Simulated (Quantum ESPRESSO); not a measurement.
# Magnetic state of SrCu2As2 from several starts, part 2 of 2

Wanted: the moments of SrCu2As2 and the energy of each order that was tried.

Quantum ESPRESSO 7.5; PBE; plane waves with GBRV 1.5 PBE potentials, no spin-orbit coupling.

So far: The starting structure; Run 1 (ferro ++); Start 2: antiferro +−.

### 4. Start 3: antiferro q=(0,0,1/2) +−−+

This order needs a doubled cell of 10 atoms. The wavevector q is in fractions of the reciprocal vectors of the crystal's primitive cell, as the cells of these inputs are built from it; moments change sign between cells as cos(2π q·R).

File pw.in:

```
&CONTROL
  calculation = 'scf'
  prefix = 'pwscf'
  outdir = './tmp'
  pseudo_dir = './pseudo'
  disk_io = 'nowf'
/
&SYSTEM
  ibrav = 0
  celldm(1) = 8
  nat = 10
  ntyp = 4
  ecutwfc = 40
  ecutrho = 280
  nbnd = 73
  occupations = 'smearing'
  smearing = 'fd'
  degauss = 0.00367493
  nspin = 2
  starting_magnetization(1) = 0
  starting_magnetization(2) = 0.0263
  starting_magnetization(3) = -0.0263
  starting_magnetization(4) = 0
/
&ELECTRONS
  conv_thr = 2d-08
  electron_maxstep = 150
  mixing_beta = 0.3
/
ATOMIC_SPECIES
Sr     87.6200 sr_pbe_v1.uspp.F.UPF
Cu1    63.5460 cu_pbe_v1.2.uspp.F.UPF
Cu2    63.5460 cu_pbe_v1.2.uspp.F.UPF
As     74.9216 as_pbe_v1.uspp.F.UPF
CELL_PARAMETERS alat
  -0.4943455160391    0.4943455160391    1.2781470177227
   0.4943455160391   -0.4943455160391    1.2781470177227
   0.9886910320783    0.9886910320783   -2.5562940354455
ATOMIC_POSITIONS crystal
Sr      0.0000000000    0.0000000000    0.0000000000
Sr      0.0000000000    0.0000000000    0.5000000000
Cu1     0.2500000000    0.7500000000    0.2500000000
Cu2     0.2500000000    0.7500000000    0.7500000000
Cu2     0.7500000000    0.2500000000    0.2500000000
Cu1     0.7500000000    0.2500000000    0.7500000000
As      0.6297314300    0.6297314300    0.0000000000
As      0.6297314300    0.6297314300    0.5000000000
As      0.3702685700    0.3702685700    0.0000000000
As      0.3702685700    0.3702685700    0.5000000000
K_POINTS automatic
10 10 5 0 0 0
```

Started as:

```console
$ OMP_NUM_THREADS=1 mpirun -n 8 pw.x -nk 8 -in pw.in > pw.out
```

The program printed:

```text
     [... lines left out ...]
Program PWSCF v.7.5 starts
     [... lines left out ...]
     number of atoms/cell      =           10
     [... lines left out ...]
     number of electrons       =       116.00
     number of Kohn-Sham states=           73
     kinetic-energy cutoff     =      40.0000  Ry
     charge density cutoff     =     280.0000  Ry
     scf convergence threshold =      2.0E-08
     [... lines left out ...]
      8 Sym. Ops., with inversion, found ( 4 have fractional translation)
     [... lines left out ...]
     number of k points=    93  Fermi-Dirac smearing, width (Ry)=  0.0037
     [... lines left out ...]
     iteration # 15     ecut=    40.00 Ry     beta= 0.30
     [... lines left out ...]
     Magnetic moment per site  (integrated on atomic sphere of radius R)
     atom   1 (R=0.319)  charge=  8.2830  magn=  0.0000
     atom   2 (R=0.319)  charge=  8.2830  magn=  0.0000
     atom   3 (R=0.240)  charge= 17.6015  magn=  0.0000
     atom   4 (R=0.240)  charge= 17.6015  magn= -0.0000
     atom   5 (R=0.240)  charge= 17.6015  magn= -0.0000
     atom   6 (R=0.240)  charge= 17.6015  magn=  0.0000
     atom   7 (R=0.240)  charge=  2.7278  magn= -0.0000
     atom   8 (R=0.240)  charge=  2.7278  magn= -0.0000
     atom   9 (R=0.240)  charge=  2.7278  magn= -0.0000
     atom  10 (R=0.240)  charge=  2.7278  magn= -0.0000
     [... lines left out ...]
     the Fermi energy is    10.8172 ev
!    total energy              =   -1916.87902465 Ry
     estimated scf accuracy    <          3.3E-09 Ry
     smearing contrib. (-TS)   =      -0.00258321 Ry
     [... lines left out ...]
     total magnetization       =    -0.00 Bohr mag/cell
     absolute magnetization    =     0.00 Bohr mag/cell
     convergence has been achieved in  15 iterations
```

Run time: 7 min. Hardware: 8 MPI ranks of Intel Xeon 6975P-C (Granite Rapids), shared host; peak memory 3.2 GiB; 56 min of CPU time.

The spin moment in the atom's sphere vanishes on all atoms.

This step gave:

```yaml
smearing_term_ts: 0.03515 eV
magnetization: 0 μB
absolute_magnetization: 0 μB
final_state: non-magnetic
```

### 5. Start 4: antiferro q=(0,1/2,0) +−+−

The cell is doubled to 10 atoms to hold this order.

File pw.in:

```
&CONTROL
  calculation = 'scf'
  prefix = 'pwscf'
  outdir = './tmp'
  pseudo_dir = './pseudo'
  disk_io = 'nowf'
/
&SYSTEM
  ibrav = 0
  celldm(1) = 8
  nat = 10
  ntyp = 4
  ecutwfc = 40
  ecutrho = 280
  nbnd = 73
  occupations = 'smearing'
  smearing = 'fd'
  degauss = 0.00367493
  nspin = 2
  starting_magnetization(1) = 0
  starting_magnetization(2) = 0.0263
  starting_magnetization(3) = -0.0263
  starting_magnetization(4) = 0
/
&ELECTRONS
  conv_thr = 2d-08
  electron_maxstep = 150
  mixing_beta = 0.3
/
ATOMIC_SPECIES
Sr     87.6200 sr_pbe_v1.uspp.F.UPF
Cu1    63.5460 cu_pbe_v1.2.uspp.F.UPF
Cu2    63.5460 cu_pbe_v1.2.uspp.F.UPF
As     74.9216 as_pbe_v1.uspp.F.UPF
CELL_PARAMETERS alat
  -0.4943455160391    0.4943455160391    1.2781470177227
   0.9886910320783   -0.9886910320783    2.5562940354455
   0.4943455160391    0.4943455160391   -1.2781470177227
ATOMIC_POSITIONS crystal
Sr      0.0000000000    0.0000000000    0.0000000000
Sr      0.0000000000    0.5000000000    0.0000000000
Cu1     0.2500000000    0.3750000000    0.5000000000
Cu2     0.2500000000    0.8750000000    0.5000000000
Cu1     0.7500000000    0.1250000000    0.5000000000
Cu2     0.7500000000    0.6250000000    0.5000000000
As      0.6297314300    0.3148657150    0.0000000000
As      0.6297314300    0.8148657150    0.0000000000
As      0.3702685700    0.1851342850    0.0000000000
As      0.3702685700    0.6851342850    0.0000000000
K_POINTS automatic
10 5 10 0 0 0
```

The program printed:

```text
     [... lines left out ...]
Program PWSCF v.7.5 starts
     [... lines left out ...]
     number of atoms/cell      =           10
     [... lines left out ...]
     number of electrons       =       116.00
     number of Kohn-Sham states=           73
     kinetic-energy cutoff     =      40.0000  Ry
     charge density cutoff     =     280.0000  Ry
     scf convergence threshold =      2.0E-08
     [... lines left out ...]
      4 Sym. Ops., with inversion, found ( 2 have fractional translation)
     [... lines left out ...]
     number of k points=   141  Fermi-Dirac smearing, width (Ry)=  0.0037
     [... lines left out ...]
     iteration # 18     ecut=    40.00 Ry     beta= 0.30
     [... lines left out ...]
     Magnetic moment per site  (integrated on atomic sphere of radius R)
     atom   1 (R=0.319)  charge=  8.2830  magn=  0.0000
     atom   2 (R=0.319)  charge=  8.2830  magn=  0.0000
     atom   3 (R=0.240)  charge= 17.6015  magn=  0.0000
     atom   4 (R=0.240)  charge= 17.6015  magn= -0.0000
     atom   5 (R=0.240)  charge= 17.6015  magn=  0.0000
     atom   6 (R=0.240)  charge= 17.6015  magn= -0.0000
     atom   7 (R=0.240)  charge=  2.7278  magn=  0.0000
     atom   8 (R=0.240)  charge=  2.7278  magn= -0.0000
     atom   9 (R=0.240)  charge=  2.7278  magn=  0.0000
     atom  10 (R=0.240)  charge=  2.7278  magn= -0.0000
     [... lines left out ...]
     the Fermi energy is    10.8172 ev
!    total energy              =   -1916.87902466 Ry
     estimated scf accuracy    <          6.5E-11 Ry
     smearing contrib. (-TS)   =      -0.00258323 Ry
     [... lines left out ...]
     total magnetization       =    -0.00 Bohr mag/cell
     absolute magnetization    =     0.00 Bohr mag/cell
     convergence has been achieved in  18 iterations
```

Run time: 10 min. Hardware: 8 MPI ranks; peak memory 3.3 GiB; 81 min of CPU time.

This step gave:

- smearing term TS: 0.03515 eV
- magnetization: 0 μB
- absolute magnetization: 0 μB
- final state: non-magnetic
- largest moment: 0 μB

### 6. Run 5 (antiferro q=(0,0,1/2) +−+−)

The cell is doubled to 10 atoms to hold this order.

File pw.in:

```
&CONTROL
  calculation = 'scf'
  prefix = 'pwscf'
  outdir = './tmp'
  pseudo_dir = './pseudo'
  disk_io = 'nowf'
/
&SYSTEM
  ibrav = 0
  celldm(1) = 8
  nat = 10
  ntyp = 4
  ecutwfc = 40
  ecutrho = 280
  nbnd = 73
  occupations = 'smearing'
  smearing = 'fd'
  degauss = 0.00367493
  nspin = 2
  starting_magnetization(1) = 0
  starting_magnetization(2) = 0.0263
  starting_magnetization(3) = -0.0263
  starting_magnetization(4) = 0
/
&ELECTRONS
  conv_thr = 2d-08
  electron_maxstep = 150
  mixing_beta = 0.3
/
ATOMIC_SPECIES
Sr     87.6200 sr_pbe_v1.uspp.F.UPF
Cu1    63.5460 cu_pbe_v1.2.uspp.F.UPF
Cu2    63.5460 cu_pbe_v1.2.uspp.F.UPF
As     74.9216 as_pbe_v1.uspp.F.UPF
CELL_PARAMETERS alat
  -0.4943455160391    0.4943455160391    1.2781470177227
   0.4943455160391   -0.4943455160391    1.2781470177227
   0.9886910320783    0.9886910320783   -2.5562940354455
ATOMIC_POSITIONS crystal
Sr      0.0000000000    0.0000000000    0.0000000000
Sr      0.0000000000    0.0000000000    0.5000000000
Cu1     0.2500000000    0.7500000000    0.2500000000
Cu2     0.2500000000    0.7500000000    0.7500000000
Cu1     0.7500000000    0.2500000000    0.2500000000
Cu2     0.7500000000    0.2500000000    0.7500000000
As      0.6297314300    0.6297314300    0.0000000000
As      0.6297314300    0.6297314300    0.5000000000
As      0.3702685700    0.3702685700    0.0000000000
As      0.3702685700    0.3702685700    0.5000000000
K_POINTS automatic
10 10 5 0 0 0
```

The program printed:

```text
     [... lines left out ...]
Program PWSCF v.7.5 starts
     [... lines left out ...]
     number of atoms/cell      =           10
     [... lines left out ...]
     number of electrons       =       116.00
     number of Kohn-Sham states=           73
     kinetic-energy cutoff     =      40.0000  Ry
     charge density cutoff     =     280.0000  Ry
     scf convergence threshold =      2.0E-08
     [... lines left out ...]
      8 Sym. Ops., with inversion, found ( 4 have fractional translation)
     [... lines left out ...]
     number of k points=    93  Fermi-Dirac smearing, width (Ry)=  0.0037
     [... lines left out ...]
     iteration # 15     ecut=    40.00 Ry     beta= 0.30
     [... lines left out ...]
     Magnetic moment per site  (integrated on atomic sphere of radius R)
     atom   1 (R=0.319)  charge=  8.2830  magn= -0.0000
     atom   2 (R=0.319)  charge=  8.2830  magn= -0.0000
     atom   3 (R=0.240)  charge= 17.6015  magn=  0.0000
     atom   4 (R=0.240)  charge= 17.6015  magn= -0.0000
     atom   5 (R=0.240)  charge= 17.6015  magn=  0.0000
     atom   6 (R=0.240)  charge= 17.6015  magn= -0.0000
     atom   7 (R=0.240)  charge=  2.7278  magn= -0.0000
     atom   8 (R=0.240)  charge=  2.7278  magn= -0.0000
     atom   9 (R=0.240)  charge=  2.7278  magn= -0.0000
     atom  10 (R=0.240)  charge=  2.7278  magn= -0.0000
     [... lines left out ...]
     the Fermi energy is    10.8172 ev
!    total energy              =   -1916.87902464 Ry
     estimated scf accuracy    <          7.5E-09 Ry
     smearing contrib. (-TS)   =      -0.00258324 Ry
     [... lines left out ...]
     total magnetization       =    -0.00 Bohr mag/cell
     absolute magnetization    =     0.00 Bohr mag/cell
     convergence has been achieved in  15 iterations
```

Run time: 6 min. Hardware: 8 MPI ranks; peak memory 3 GiB.

Read from the output:

```
smearing term TS       : 0.03515 eV
magnetization          : 0 μB
absolute magnetization : 0 μB
final state            : non-magnetic
largest moment         : 0 μB
```

### 7. Run 6 (no spin polarisation)

File pw.in:

```
&CONTROL
  calculation = 'scf'
  prefix = 'pwscf'
  outdir = './tmp'
  pseudo_dir = './pseudo'
  disk_io = 'nowf'
/
&SYSTEM
  ibrav = 0
  celldm(1) = 8
  nat = 5
  ntyp = 3
  ecutwfc = 40
  ecutrho = 280
  nbnd = 39
  occupations = 'smearing'
  smearing = 'fd'
  degauss = 0.00367493
/
&ELECTRONS
  conv_thr = 1d-08
  electron_maxstep = 150
  mixing_beta = 0.3
/
ATOMIC_SPECIES
Sr     87.6200 sr_pbe_v1.uspp.F.UPF
Cu     63.5460 cu_pbe_v1.2.uspp.F.UPF
As     74.9216 as_pbe_v1.uspp.F.UPF
CELL_PARAMETERS alat
  -0.4943455160391    0.4943455160391    1.2781470177227
   0.4943455160391   -0.4943455160391    1.2781470177227
   0.4943455160391    0.4943455160391   -1.2781470177227
ATOMIC_POSITIONS crystal
Sr      0.0000000000    0.0000000000    0.0000000000
Cu      0.2500000000    0.7500000000    0.5000000000
Cu      0.7500000000    0.2500000000    0.5000000000
As      0.6297314300    0.6297314300    0.0000000000
As      0.3702685700    0.3702685700    0.0000000000
K_POINTS automatic
10 10 10 0 0 0
```

The program printed:

```text
     [... lines left out ...]
Program PWSCF v.7.5 starts
     [... lines left out ...]
     number of atoms/cell      =            5
     [... lines left out ...]
     number of electrons       =        58.00
     number of Kohn-Sham states=           39
     kinetic-energy cutoff     =      40.0000  Ry
     charge density cutoff     =     280.0000  Ry
     scf convergence threshold =      1.0E-08
     [... lines left out ...]
     16 Sym. Ops., with inversion, found
     [... lines left out ...]
     number of k points=   102  Fermi-Dirac smearing, width (Ry)=  0.0037
     [... lines left out ...]
     iteration # 14     ecut=    40.00 Ry     beta= 0.30
     [... lines left out ...]
     the Fermi energy is    10.8172 ev
!    total energy              =    -958.43952232 Ry
     estimated scf accuracy    <          4.4E-09 Ry
     smearing contrib. (-TS)   =      -0.00129162 Ry
     [... lines left out ...]
     convergence has been achieved in  14 iterations
```

The job ended after 36 s (8 MPI ranks; peak memory 1.1 GiB; 4.8 min of CPU time).

Numbers from this step:

```
smearing term TS : 0.01757 eV
final state      : non-magnetic (no spin polarisation)
```

### 8. Ranking

An order is kept where moments of 0.15 μB or more survive with the typed signs; meshes match where a doubled cell samples the same k points as the first cell.

Orders:

| start | final state | typed order kept | energy over the lowest (meV a seeded atom) | largest site moment (μB) | net moment (μB a cell of the first run) | mesh matched | CPU time (s) |
| --- | --- | --- | --- | --- | --- | --- | --- |
| ferro ++ | non-magnetic | no | 0.06798 | 0 | 0 | yes | 742.1 |
| antiferro +- | non-magnetic | no | 0.06801 | 0 | 0 | yes | 775.7 |
| antiferro q=(0,0,1/2) +--+ | non-magnetic | no | 0.06798 | 0 | 0 | yes | 3372 |
| antiferro q=(0,1/2,0) +-+- | non-magnetic | no | 0.06797 | 0 | 0 | yes | 4887 |
| antiferro q=(0,0,1/2) +-+- | non-magnetic | no | 0.06801 | 0 | 0 | yes | 2868 |
| no spin polarisation | non-magnetic | - | 0 | 0 | 0 | yes | 288.2 |

### 9. What came out

```
lowest state found  : non-magnetic (from ferro ++, antiferro +-, antiferro q=(0,0,1/2) +--+, antiferro q=(0,1/2,0) +-+-, antiferro q=(0,0,1/2) +-+- and no spin polarisation)
largest site moment : 0 μB
```

The lowest state carries no moment, and no start kept one. Only these 6 starts were compared; other wavevectors, canted and longer-period orders were not.

[Logs and program files are shortened in this print: banners, set-up blocks, solver, clock and traceback lines can be left out without a mark of their own.]

[Logs are printed without paths, hosts, clocks, repeated set-up lines and the standing remarks that a program may print on its own settings, such as how far it seeks lower states.]

[Hosts, paths, dates, database ids (printed as entryN), source tags and the programs' standing remarks are cut or masked in the printed files.]

[Where a cell is said to come from a database of computed structures, the database is the Materials Project.]
